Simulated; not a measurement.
# Angle-resolved view of the (001) face of hcp Ru (8-atom slab), part 2 of 2

Wanted: the bands by layer, the work function or ionisation potential, and valence spectra of the (001) face of hcp Ru (8-atom slab).

What experiments report for this system:
- Relaxation, contraction of outermost layer spacing, clean surface (positive means contraction): 2 % (LEED; clean surface, earlier work; literature value quoted for comparison; positive number means contraction). Quoted in “The Adsorption of Atomic Nitrogen on Ru(0001): Geometry and Energetics”, 1996, arxiv:cond-mat/9612024.
- Core-level shift, Ru 3d5/2 SCLS, clean surface, first layer S1 against bulk (positive = more strongly bound), fit strategy (i): -366 meV (high-resolution synchrotron XPS; clean single crystal in UHV, below 130 K; value depends slightly on fit strategy (-360 meV in strategy ii)). “Surface Core Level Shifts of Clean and Oxygen Covered Ru(0001)”, 2001, arxiv:cond-mat/0102350.
- Core-level shift, Ru 3d5/2 second-layer atoms (RuS2) relative to bulk: 120 meV (high-resolution XPS; clean Ru(0001) single crystal; 300 K). “Photoemission Investigation of Oxygen Intercalated Epitaxial Graphene on Ru(0001)”, 2018, arxiv:1802.00075.

DFT, PBEsol, plane-wave PAW, default files, scalar-relativistic.

So far. Step 2 (The crystal that the slab is cut from): The run ends at a pressure of -6.42 GPa.

In doubt: too few empty bands were carried (step 3), so the values of those runs are not to be relied on.

## Step 4: Bands by layer (continued)

The planar mean, electrostatic potential oscillates, so the rows of the table below give means over windows of 2.19 Å about each position, cut where the curve ends. Its maxima inside the range that stand out by 2 % of the span (Å: eV): 7.6: -2.99, 9.8: -2.07, 11.8: -2.00, 14.0: -1.70, 16.2: -2.00, 18.2: -2.07, 20.4: -2.99. Its minima: 6.7: -28.1, 8.7: -28.5, 10.8: -28.6, 13.0: -28.5, 15.0: -28.5, 17.2: -28.6, 19.2: -28.5, 21.3: -28.1.

From the Fermi level. Planar mean, electrostatic potential against z; means over each step:

z (Å), planar mean, electrostatic potential (eV) and a bar from the least value:
```
     1.09        5.1 ##############################
     3.29        5.1 ##############################
     5.48       -3.9 #################
     7.67      -16.3 
     9.86      -15.3 #
    12.05      -15.1 ##
    14.24      -14.8 ##
    16.43      -15.0 ##
    18.62      -15.1 ##
    20.81      -15.4 #
    23.00        2.0 ##########################
    25.19        5.1 ##############################
    27.38        5.1 ##############################
```

Shapes are the site's partial DOS without matrix elements, which overweights lines from ligand s bands. Intensity, Ru L-beta2 against emission energy less the core level's binding energy, zero at the Fermi level; read off at these points:

emission energy less the core level's binding energy (eV), intensity, Ru L-beta2 (% of the unpolarised maximum) and a bar:
```
   -9.750        7.2 
   -9.500        7.9 
   -9.250        8.7 
   -9.000        9.6 #
   -8.750       10.7 #
   -8.500       12.0 ##
   -8.250       13.6 ##
   -8.000       15.5 ###
   -7.750       17.8 ###
   -7.500       20.7 ####
   -7.250       24.2 ######
   -7.000       28.5 #######
   -6.750       33.6 #########
   -6.500       39.5 ##########
   -6.250       46.0 #############
   -6.000       52.7 ###############
   -5.750       59.2 #################
   -5.500       65.2 ###################
   -5.250       70.4 ####################
   -5.000       74.9 ######################
   -4.750       78.6 #######################
   -4.500       81.9 ########################
   -4.250       84.7 #########################
   -4.000       87.2 ##########################
   -3.750       89.6 ###########################
   -3.500       91.9 ###########################
   -3.250       94.3 ############################
   -3.000       96.6 #############################
   -2.750       98.5 ##############################
   -2.500       99.8 ##############################
   -2.375      100.0 ##############################
   -2.250       99.9 ##############################
   -2.000       98.5 ##############################
   -1.750       95.6 #############################
   -1.500       91.4 ###########################
   -1.250       85.9 #########################
   -1.000       79.6 #######################
   -0.750       72.7 #####################
   -0.500       65.3 ###################
   -0.250       57.4 ################
    0.000       49.3 ##############
    0.250       41.5 ###########
    0.500       34.5 #########
    0.750       28.7 #######
    1.000       24.0 #####
    1.250       20.3 ####
```

Recipe: projected DOS times atomic cross section and asymmetry factor (unpolarised light, 45° from the beam), occupied states only, Fermi edge at 300 K, a Lorentzian width of 0.05 eV growing by 0.08 eV per eV of binding energy, and a resolution of 0.15 eV. Each atom is damped by exp[−depth/(λ cos θ)], θ = 0° from the normal, λ from the universal curve. Curves are cut 10 eV under the photon energy, above any shell that the free atom's threshold puts out of reach, or at the lower edge of the window: 9.8 eV at 21.2 eV, 9.8 eV at 100 eV, 9.8 eV at 600 eV, 9.8 eV at 1486.7 eV and 9.8 eV at 9251.7 eV. A star in tables and legends marks shells that hold the states left over by the projection (1.2 % of the filled ones), a stand-in for orbitals that the files don't project on. Matrix elements of the solid and inelastic losses aren't modelled, nor non-dipole terms, which matter above 3 keV.

How the area divides among the shells (%):

```csv
shell,21.2 eV,100 eV,600 eV,1486.7 eV,9251.7 eV
Ru 5s,0.0,5.5,0.9,1.7,18.0
Ru 4d,99.9,94.3,99.1,98.1,81.5
```

Regions along c: top from 18.2 to 25.4 Å, middle from 10.9 to 17.1 Å.

States with weight above 0.08 nearest the zero at K of the zone, within the window kept, -8.0 to 0.1 eV (levels that the program groups as degenerate share a row):

```csv
E (eV),"weight, total","weight, top","weight, middle"
-2.80,2.00,0.08,1.49
-2.70,2.00,0.48,0.38
-2.23,1.00,0.47,0.03
-2.22,1.00,0.47,0.02
-2.19,2.00,1.00,0.00
-1.25,1.00,0.19,0.56
-1.23,1.00,0.15,0.38
-1.11,1.00,0.12,0.51
-0.91,1.00,0.28,0.32
-0.22,1.00,0.30,0.33
```

States with weight above 0.08 nearest the zero at Γ of the zone, within the window kept, -8.0 to 0.1 eV (levels that the program groups as degenerate share a row):

```csv
E (eV),"weight, total","weight, top","weight, middle"
-2.41,1.00,0.45,0.06
-2.32,2.00,0.62,0.75
-2.14,1.00,0.40,0.17
-2.12,2.00,0.69,0.28
-2.00,2.00,0.30,0.97
-1.32,1.00,0.29,0.30
-1.25,2.00,0.32,1.02
-0.83,2.00,0.61,0.48
-0.25,2.00,0.59,0.70
-0.17,1.00,0.27,0.43
```

The largest force component on a free atom is 0.068 eV/Å, so the geometry isn't quite at rest for these settings. The work function differs by 0.03 eV from that of the relaxation's coarser mesh, a measure of the mesh error. At the Fermi level the DOS is 7.94 states/eV a cell, and on the broadened curves Ru 4d holds 92 % of the total there.

## Step 5: Summary of results

- work function: 5.12 eV
- Ru 4d centre of the filled part above −10 eV, from the plotted curve, middle: -3.22 eV
- Ru 4d centre of the filled part above −10 eV, from the plotted curve, layer 3: -3.24 eV
- Ru 4d centre of the filled part above −10 eV, from the plotted curve, layer 1: -2.75 eV

The Fermi level of the (001) face of hcp Ru (8-atom slab) lies 5.12 eV below the vacuum. Only the strongest levels a point were stored, too few to count surface states. At 21.2 eV the valence spectrum has its highest listed peaks within 9.35 eV at 0.2 eV (Ru 4d), 2.1 eV (Ru 4d), 3.9 eV (Ru 4d) and 4.0 eV (Ru 4d). At 1486.7 eV the valence spectrum has its highest listed peaks within 9.35 eV at 0.2 eV (Ru 4d), 2.1 eV (Ru 4d), 4.1 eV (Ru 4d) and 5.2 eV (Ru 4d). The shell named is the one with most of the intensity, cross sections included, not always the one with most states there. In the main run, from 1486.7 eV towards hard X-rays the Ru 5s share grows by 16 points, as its cross section falls more slowly with photon energy than those of the shells it gains on. No difference from the measured values is worked out, since they weren't matched one to one with these outputs. Small or evenly spaced maxima in the DOS and spectra can be ripples of the k-mesh or the slab's few quantum-well levels.

Wall times of the underlying runs (PBEsol, Ru, cutoff 420 eV), all on 4 threads of Arm Neoverse V2, shared host:

| run | atoms | k-mesh | wall time |
| --- | --- | --- | --- |
| SCF | 2 | 12×12×6 | 0.58 s |
| relaxation of atoms | 8 | 12×12×1 | 12 s |
| SCF, states at listed k-points, fields at the nuclei and DOS | 8 | 18×18×1 | 16 s |

[Logs are printed without paths, hosts, clocks, repeated set-up lines and the standing remarks that a program may print on its own settings, such as how far it seeks lower states.]

[Hosts, paths, dates, database ids (printed as entryN), source tags and the programs' standing remarks are cut or masked in the printed files.]

[Maps of the electrostatic potential energy from the program leave out the sawtooth potential of an applied field or a dipole correction, so their vacuum need not be flat; work functions include it.]
